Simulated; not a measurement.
# Mn3As: which magnetic order is lowest

Wanted: the moments of Mn3As and the energy of each order that was tried.

Program: an electronic-structure code. Level of theory: PBEsol; plane-wave spin-polarised DFT, collinear, default PAW files, self-consistent single point. Results are calculated unless marked as measured.

**1. The starting structure**

It takes space group Cmcm (No. 63, orthorhombic). Conventional cell: a = 3.658 Å, b = 17.022 Å, c = 3.877 Å, α = 90.00°, β = 90.00°, γ = 90.00°. Nearest to Mn lie 2 As at 2.60 Å and 10 Mn at 2.67 to 2.86 Å. Nearest to Mn lie 2 As at 2.58 Å and 8 Mn at 2.67 to 2.69 Å. Nearest to Mn lie 5 As at 2.54 to 2.71 Å and 2 Mn at 2.86 Å. Nearest to As lie 9 Mn at 2.54 to 2.71 Å. Farther neighbours are not listed.

**2. Order 1, typed as ferro ++++++**

The density is converged from the given moments; the state reached depends on that start.

All moments start parallel, the simplest order.

Contents of input.yaml:

```yaml
crystal:
  lattice:
    - [1.8290649981, -8.5108900897, 0.0]
    - [1.8290649981, 8.5108900897, 0.0]
    - [0.0, 0.0, 3.87657417]
  atoms:
    - { symbol: Mn, position: [0.55982304, 0.44017696, 0.75], spin: 3.5 }
    - { symbol: Mn, position: [0.44017696, 0.55982304, 0.25], spin: 3.5 }
    - { symbol: Mn, position: [0.94538158, 0.05461843, 0.75], spin: 3.5 }
    - { symbol: Mn, position: [0.05461843, 0.94538157, 0.25], spin: 3.5 }
    - { symbol: Mn, position: [0.18935545, 0.81064454, 0.75], spin: 3.5 }
    - { symbol: Mn, position: [0.81064454, 0.18935545, 0.25], spin: 3.5 }
    - { symbol: As, position: [0.33841386, 0.66158614, 0.75] }
    - { symbol: As, position: [0.66158614, 0.33841386, 0.25] }
magnetization:
  spin_polarized: true
kpoints:
  mp_grid: { grid: [10, 10, 10] }
hamiltonian:
  xc: pbesol
scf:
  occupations: { method: fermi_dirac, width: 0.15 }
  lower_state_search: "off"
checkpoint:
  write: ground.run
  compress: false
  write_wavefunctions: false
  write_every: 100000
output:
  write_density: true
  write_potential: true
  elf: true
  volumetric_format: npy
```

Started as:

```bash
$ dft run input.yaml --threads 4 --pin off --max-ram 8192MiB --backend cpu --events-out ev --progress --plain --runs-dir out
```

Numbers of over 12 decimals in the logs are rounded to 6 here.

Log:

```text
basis.fft_grid_basis auto: the FFT boxes are laid along the combinations [[1, 1, 0], [0, 1, 0], [0, 0, 1]] of the cell's own vectors, 3.658, 8.705 and 3.877 Å long. The dense box has 25×60×27 points. Along the cell's own vectors, as sized, it would have 60×60×27, 2.40 times as many. Of the 8 symmetry operations that the crystal satisfies within crystal.symmetry.tolerance (time reversal apart; of a slab, those that ke [...]
band count auto-derived: 86 (N_el = 120.0; filled up to band 60; 85 by the electrons, moments and atoms)
Engine: dft, aarch64-unknown-linux-gnu
Pseudopotentials: kind: paw
Pseudopotential: Mn, paw, valence charge 15, recommended cutoff 420 eV (normal), Mn.paw
Pseudopotential: As, paw, valence charge 15, recommended cutoff 420 eV (normal), As.paw
Functional definition: PBEsol
  exchange = pbesol_x
  correlation = pbesol_c
Crystal: 8 atoms, lattice volume = 120.693 Å³
Basis set: ecut = 420 eV, 2359 PW (Γ), FFT grids on a1+a2, a2, a3
Bands: 86, of which v1, the nominal top of the filled ones, is band 60 counted from 1 (59 counted from 0)
Symmetry: 8 space group operations
Space group: Cmcm (ITA 63), of the structure as read, at distance tolerance 4.9e-5 Å
Magnetic group: BNS 63.457 (UNI 555), of the structure as read, at distance tolerance 4.9e-5 Å
k-points: 186 of 1000
Non-local potential: Mn, projectors of the file, l = 0: 3, l = 1: 2, l = 2: 3, l = 3: 1
Non-local potential: As, projectors of the file, l = 0: 2, l = 1: 2, l = 2: 3, l = 3: 1
PAW form: soft (Blöchl's): semilocal exchange-correlation on the pseudo side does not see the compensation charge
PAW frozen core: Mn, regenerated for the run's functional, and the local potential with it (the file was generated under x = pbe(κ = 0.804, μ = 0.219515), c = pbe(β = 0.066725))
PAW frozen core: As, regenerated for the run's functional, and the local potential with it (the file was generated under x = pbe(κ = 0.804, μ = 0.219515), c = pbe(β = 0.066725))
PAW one-centre angular grid: Mn, 590 points (default); XC on 64 Gauss nodes
PAW one-centre angular grid: As, 590 points (default); XC on 64 Gauss nodes
Initial density: superposition of atomic densities (chi_scale 0.1, normalization cell, long waves kept (reshape's long-wave potential 0.56 eV rms))
Starting moments: Σ|m| = 21 μB on 6 of 8 sites
Initial wavefunctions: pseudopotential atomic-orbital guess
Functional: x = pbesol(κ = 0.804, μ = 0.123457), c = pbesol(β = 0.046)
SCF iter   1: F=—  HF=-32853.076079 eV  |F-HF|=—  |Δ(HF+E_count)|=         —  Δρ=1.85e-1 (↑1.05e-1 ↓1.85e-1)  dr2=3.61e2  dr2_m=4.18e0  M=14.823 μB ∫|m|=15.586 μB  β_m=0.30  ethr=3.10e-3  ⟨swp⟩=4.9  Hψ=97842  notcnv=0  defer=431
preconditioner: auto → Kerker (q_TF=auto, 2.726 Å⁻¹)  [metal: Δε(μ)=0.001 eV  Ē_g=7.971 eV  σ=0.150 eV  W_gap=0.00  n_scr=44 (ndim 8)  ℏωp=24.4 eV  f_vac=0.000  D(μ)=11.30/eV (n_scr^D=164)]
spin=Collinear: Kerker preconditioning applied to the charge; magnetization (m = ρ↑ − ρ↓) channel mixes plain (no charge-response kernel on spin).
SCF iter   2: F=—  HF=-32848.426487 eV  |F-HF|=—  |Δ(HF+E_count)|=    4.65e0  Δρ=2.16e-1 (↑1.84e-1 ↓2.16e-1)  dr2=1.71e2  dr2_m=9.01e0  M=13.019 μB ∫|m|=13.686 μB  β_m=0.30  ethr=3.10e-3  ⟨swp⟩=3.8  Hψ=70738  notcnv=0  defer=2598
Mixer restart at iter 2: flushing history
spin-set hold released at iteration 2 (the charge has settled, or the pull on large starting moments outlasts its swing): the magnetisation degrees of freedom join the quasi-Newton model from the next iteration; the mixer history was flushed
SCF iter   3: F=—  HF=-32859.003853 eV  |F-HF|=—  |Δ(HF+E_count)|=    1.06e1  Δρ=3.26e-1 (↑3.26e-1 ↓2.35e-1)  dr2=7.89e2  dr2_m=1.97e1  M=8.256 μB ∫|m|=8.965 μB  β_m=0.16  ethr=3.10e-3  ⟨swp⟩=4.0  Hψ=76937  notcnv=0  defer=2337  recentre
SCF iter   4: F=—  HF=-32841.257619 eV  |F-HF|=—  |Δ(HF+E_count)|=    1.77e1  Δρ=7.63e-2 (↑7.63e-2 ↓3.06e-2)  dr2=1.91e1  dr2_m=1.21e0  M=16.506 μB ∫|m|=17.353 μB  β_m=0.21  ethr=3.10e-3  ⟨swp⟩=4.0  Hψ=77023  notcnv=0  defer=2392
SCF iter   5: F=—  HF=-32840.080912 eV  |F-HF|=—  |Δ(HF+E_count)|=    1.18e0  Δρ=3.88e-2 (↑2.94e-2 ↓3.88e-2)  dr2=2.99e1  dr2_m=7.96e-1  M=17.022 μB ∫|m|=17.930 μB  β_m=0.17  ethr=3.10e-3  ⟨swp⟩=2.5  Hψ=45136  notcnv=0  defer=2291
SCF iter   6: F=—  HF=-32838.604123 eV  |F-HF|=—  |Δ(HF+E_count)|=    1.48e0  Δρ=3.00e-2 (↑1.77e-2 ↓3.00e-2)  dr2=1.85e1  dr2_m=1.76e-1  M=17.292 μB ∫|m|=18.251 μB  β_m=0.22  ethr=3.10e-3  ⟨swp⟩=2.9  Hψ=46163  notcnv=0  defer=2156
SCF iter   7: F=—  HF=-32837.548207 eV  |F-HF|=—  |Δ(HF+E_count)|=    1.06e0  Δρ=3.29e-2 (↑3.29e-2 ↓1.68e-2)  dr2=4.46e0  dr2_m=3.98e-1  M=17.542 μB ∫|m|=18.497 μB  β_m=0.20  ethr=3.10e-3  ⟨swp⟩=3.0  Hψ=47805  notcnv=0  defer=2016
SCF iter   8: F=—  HF=-32837.391748 eV  |F-HF|=—  |Δ(HF+E_count)|=   1.56e-1  Δρ=2.86e-2 (↑2.86e-2 ↓1.62e-2)  dr2=1.16e0  dr2_m=4.86e-1  M=17.370 μB ∫|m|=18.317 μB  β_m=0.40  ethr=3.10e-3  ⟨swp⟩=2.1  Hψ=37292  notcnv=0  defer=1927
SCF iter   9: F=—  HF=-32837.487905 eV  |F-HF|=—  |Δ(HF+E_count)|=   9.62e-2  Δρ=2.70e-2 (↑1.15e-2 ↓2.70e-2)  dr2=1.78e0  dr2_m=2.49e-1  M=16.586 μB ∫|m|=17.458 μB  β_m=0.50  ethr=9.63e-4  ⟨swp⟩=2.2  Hψ=44251  notcnv=0  defer=1913
[...]
SCF iter  17: F=—  HF=-32837.465466 eV  |F-HF|=—  |Δ(HF+E_count)|=   4.73e-4  Δρ=1.32e-3 (↑1.27e-3 ↓1.32e-3)  dr2=8.95e-3  dr2_m=5.79e-5  M=15.965 μB ∫|m|=16.772 μB  β_m=0.62  ethr=8.42e-7  ⟨swp⟩=2.1  Hψ=46526  notcnv=0  defer=1715  recentre
SCF iter  18: F=—  HF=-32837.465140 eV  |F-HF|=—  |Δ(HF+E_count)|=   3.26e-4  Δρ=6.55e-4 (↑6.55e-4 ↓5.49e-4)  dr2=2.61e-3  dr2_m=4.29e-5  M=15.968 μB ∫|m|=16.777 μB  β_m=0.40  ethr=8.42e-7  ⟨swp⟩=2.0  Hψ=48552  notcnv=0  defer=1715
SCF iter  19: F=—  HF=-32837.465074 eV  |F-HF|=—  |Δ(HF+E_count)|=   6.65e-5  Δρ=1.93e-4 (↑1.93e-4 ↓7.44e-5)  dr2=8.99e-5  dr2_m=7.32e-6  M=15.940 μB ∫|m|=16.747 μB  β_m=0.70  ethr=8.42e-7  ⟨swp⟩=1.2  Hψ=30448  notcnv=0  defer=1715
SCF iter  20: F=—  HF=-32837.465076 eV  |F-HF|=—  |Δ(HF+E_count)|=   1.78e-6  Δρ=5.73e-5 (↑3.07e-5 ↓5.73e-5)  dr2=9.50e-6  dr2_m=1.12e-6  M=15.932 μB ∫|m|=16.739 μB  β_m=0.85  ethr=7.49e-8  ⟨swp⟩=1.4  Hψ=31528  notcnv=0  defer=1720
SCF iter  21: F=—  HF=-32837.465076 eV  |F-HF|=—  |Δ(HF+E_count)|=   7.30e-7  Δρ=5.32e-5 (↑5.32e-5 ↓3.90e-5)  dr2=1.34e-5  dr2_m=6.66e-7  M=15.932 μB ∫|m|=16.738 μB  β_m=0.93  ethr=7.91e-9  ⟨swp⟩=1.6  Hψ=31469  notcnv=0  defer=1720
SCF iter  22: F=—  HF=-32837.465076 eV  |F-HF|=—  |Δ(HF+E_count)|=   2.38e-8  Δρ=4.49e-5 (↑4.49e-5 ↓2.59e-5)  dr2=7.23e-6  dr2_m=1.38e-7  M=15.932 μB ∫|m|=16.738 μB  β_m=0.90  ethr=7.91e-9  ⟨swp⟩=1.3  Hψ=30568  notcnv=0  defer=1720
SCF iter  23: F=—  HF=-32837.465076 eV  |F-HF|=—  |Δ(HF+E_count)|=   1.14e-7  Δρ=1.74e-5 (↑1.74e-5 ↓1.72e-5)  dr2=2.25e-6  dr2_m=4.96e-8  M=15.932 μB ∫|m|=16.738 μB  β_m=0.77  ethr=6.03e-9  ⟨swp⟩=1.0  Hψ=30286  notcnv=0  defer=1720
SCF iter  24: F=—  HF=-32837.465076 eV  |F-HF|=—  |Δ(HF+E_count)|=   6.53e-8  Δρ=1.03e-5 (↑9.95e-6 ↓1.03e-5)  dr2=1.01e-6  dr2_m=1.13e-8  M=15.932 μB ∫|m|=16.739 μB  β_m=0.68  ethr=1.88e-9  ⟨swp⟩=1.4  Hψ=30834  notcnv=0  defer=1720
SCF iter  25: F=—  HF=-32837.465076 eV  |F-HF|=—  |Δ(HF+E_count)|=   3.85e-8  Δρ=4.50e-6 (↑4.50e-6 ↓3.90e-6)  dr2=1.68e-7  dr2_m=2.42e-9  M=15.932 μB ∫|m|=16.739 μB  β_m=0.66  ethr=8.44e-10  ⟨swp⟩=1.0  Hψ=30265  notcnv=0  defer=1720
SCF iter  26: F=-32837.465076 eV  HF=-32837.465076 eV  |F-HF|=1.24e-8  |Δ(HF+E_count)|=   5.76e-9  Δρ=1.49e-6 (↑1.49e-6 ↓1.18e-6)  dr2=1.32e-8  dr2_m=9.74e-11  M=15.932 μB ∫|m|=16.739 μB  ethr=8.33e-11  ⟨swp⟩=8.7  Hψ=94730  notcnv=0
SCF 1 converged in 26 iterations: F = -32837.465076 eV  dr2 = 1.32e-8
  greatest PAW one-centre occupation: 1.002 electrons in one spin orbital (limit 2), on the Mn atom at site 5 (counted from 0), in its partial waves of l = 1
SCF converged after 26 iterations
Magnetization: 15.9325 μB (67.9662 up, 52.0338 down)
Absolute magnetization: 16.7353 μB (∫|ρ↑−ρ↓|, with the PAW one-centre terms)
Spin contamination: 0.3172 ħ² per cell (⟨S²⟩ above its minimum at these occupations)
Per-site moments (μB) at R_I (Å): [(2.470549, 1.072297), (2.470549, 1.072297), (2.012966, 1.064595), (2.012966, 1.064595), (3.361860, 1.046611), (3.361860, 1.046611), (-0.110604, 1.046611), (-0.110604, 1.046611)]
Free energy (F): -32837.465076 eV
Harris-Foulkes:  -32837.465076 eV  (|F-HF|=1.24e-8)
Internal energy: -32836.769221 eV  (E = F + TS)
E sigma→0 (E₀):  -32837.117149 eV
Entropy (-TS):   -0.695855 eV (-86.982 meV/atom)
Fermi energy:    14.479127 eV
--- Per-component energies (eV) ---
  E_band       = -1794.950507
  E_kinetic    = 2025.413606
  E_local      = -14682.365305  (includes V_loc(G=0)·N_el)
  E_nonlocal   = 142.046884
  E_hartree    = 6544.240417
  E_xc         = -828.093746
  E_vxc        = -1020.573282  (∫ρ·V_xc dr)
  E_paw        = -11222.868216  (= ΣΔE_a)
  E_vpaw       = -1347.954141  (= ΣTr[D̂ρ^β])
  E_aug_tail   = -0.000045  (compensation charges beyond the density's cutoff)
  E_ewald      = -14818.093576
  E_core_change = 2.950759  (= ΣΔE_core)
  E_smearing   = -0.695855  (= −TS)
  E_closure    = 0.000000  (closes the sum)
  Σ components = -32837.465076   (vs F -32837.465076, Δ=0.00e0)
--- Band table (eV; the first three rows and the last of 372) ---
  k-point 0 ↑: bands = [... 56 lower, 12.9445, 13.2226, 13.2262, 13.2765, 13.4788, 13.8361, 13.8824, 13.9754, ... 22 higher]
  k-point 1 ↑: bands = [... 56 lower, 12.7676, 13.0752, 13.2730, 13.3545, 13.3952, 13.8606, 13.8849, 13.8977, ... 22 higher]
  k-point 2 ↑: bands = [... 56 lower, 12.8595, 12.9572, 13.3290, 13.3572, 13.3858, 13.7333, 13.8503, 13.8547, ... 22 higher]
  k-point 185 ↓: bands = [... 56 lower, 15.4348, 15.4348, 15.6579, 15.6579, 15.8006, 15.8006, 15.8264, 15.8264, ... 22 higher]
```

Elapsed: 2.7 min, on 4 threads of Arm Neoverse V1, shared host; peak memory 2.3 GiB.

Site moment by atom:

```csv
atom,site moment (μB)
Mn1,2.47
Mn2,2.47
Mn3,2.01
Mn4,2.01
Mn5,3.36
Mn6,3.36
As7,-0.11
As8,-0.11
```

The run ends ferromagnetic, with moments up to 3.36 μB.

Spin density in the bc plane of the conventional cell at fractional x = 0.000, with atoms of Mn and As within 0.2 Å of it.

Values in e/Å³, 6 rows by 16 columns, each cell a mean:
```
0.5 0.4 0.0 0.0 0.0 0.0 0.4 0.7 0.0 0.0 0.0 0.0 0.6 0.7 0.0 0.0
1.4 1.1 0.0 0.0 0.0 0.0 1.1 2.0 0.0 0.0 0.0 0.0 1.7 2.3 0.0 0.0
0.2 0.2 0.0 0.0 0.0 0.0 0.2 0.3 0.0 0.0 0.0 0.0 0.3 0.4 0.0 0.0
0.0 0.0 0.5 0.8 0.0 0.0 0.0 0.0 0.5 0.6 0.0 0.0 0.0 0.0 0.2 0.6
0.0 0.0 1.4 2.6 0.0 0.0 0.0 0.0 1.4 1.7 0.0 0.0 0.0 0.0 0.6 1.9
0.0 0.0 0.2 0.4 0.0 0.0 0.0 0.0 0.2 0.3 0.0 0.0 0.0 0.0 0.1 0.3
```
Columns run along b (17.0 Å), rows up along c (3.9 Å), edges of the conventional cell, whose origin can differ from the input's. Atoms in or near the plane, at fractional coordinates: Mn at (0.44, 0.75), Mn at (0.56, 0.25), Mn at (0.05, 0.75), Mn at (0.95, 0.25), Mn at (0.81, 0.75), Mn at (0.19, 0.25), As at (0.66, 0.75), As at (0.34, 0.25).

Valence density in the bc plane of the conventional cell at fractional x = 0.000, with atoms of Mn and As within 0.2 Å of it. It is the smooth field of the valence electrons, not physical close to the nuclei.

Ten steps, logarithmic in the rise over the least value, from '0' (0 e/Å³) to '9' (26 e/Å³), each cell a mean:
```
13541000000000111135411011124431113542100011
37874100000000001378731000137862126885100001
37984100000000001379841000148973126995100001
25763100000000001257631001136752114774100001
12321001100001111123211111112321001321001111
11100013541112443111001354211110000000013542
10000037873124885210002688410000000000026884
10000138984125996210002799510000000000027995
10000026762113674210001576310000000000015763
11110012321011232111111232111110000110012321
```
Columns run along b (17.0 Å), rows up along c (3.9 Å), edges of the conventional cell, whose origin can differ from the input's. Atoms in or near the plane, at fractional coordinates: Mn at (0.44, 0.75), Mn at (0.56, 0.25), Mn at (0.05, 0.75), Mn at (0.95, 0.25), Mn at (0.81, 0.75), Mn at (0.19, 0.25), As at (0.66, 0.75), As at (0.34, 0.25).

ELF in the bc plane of the conventional cell at fractional x = 0.000, with atoms of Mn and As within 0.2 Å of it. It is the smooth field of the valence electrons, not physical close to the nuclei.

Ten even steps from '0' (0.12) to '9' (0.85), each cell a mean:
```
12320110000124553113201111365566411331121112
15862010000001121168621223552147414873023331
27983010000000110279830223551137415994023331
14651010000012331146411222464357413662022222
11100110000135664201101100256666300110111012
12112102320266556521121132124543100000101321
12333116862266224542210487301210000001014873
02332127972265113542211699401100000001016984
12222114651266435531220365213321000001103652
21001100110256666410011011135654200000110111
```
Columns run along b (17.0 Å), rows up along c (3.9 Å), edges of the conventional cell, whose origin can differ from the input's. Atoms in or near the plane, at fractional coordinates: Mn at (0.44, 0.75), Mn at (0.56, 0.25), Mn at (0.05, 0.75), Mn at (0.95, 0.25), Mn at (0.81, 0.75), Mn at (0.19, 0.25), As at (0.66, 0.75), As at (0.34, 0.25).

[end of part 1 of 2]

[Logs and program files are shortened in this print: banners, set-up blocks, solver, clock and traceback lines can be left out without a mark of their own.]

[Logs are printed without paths, hosts, clocks, repeated set-up lines and the standing remarks that a program may print on its own settings, such as how far it seeks lower states.]

[Hosts, paths, dates, database ids (printed as entryN), source tags and the programs' standing remarks are cut or masked in the printed files.]

[Where a cell is said to come from a database of computed structures, the database is the Materials Project.]
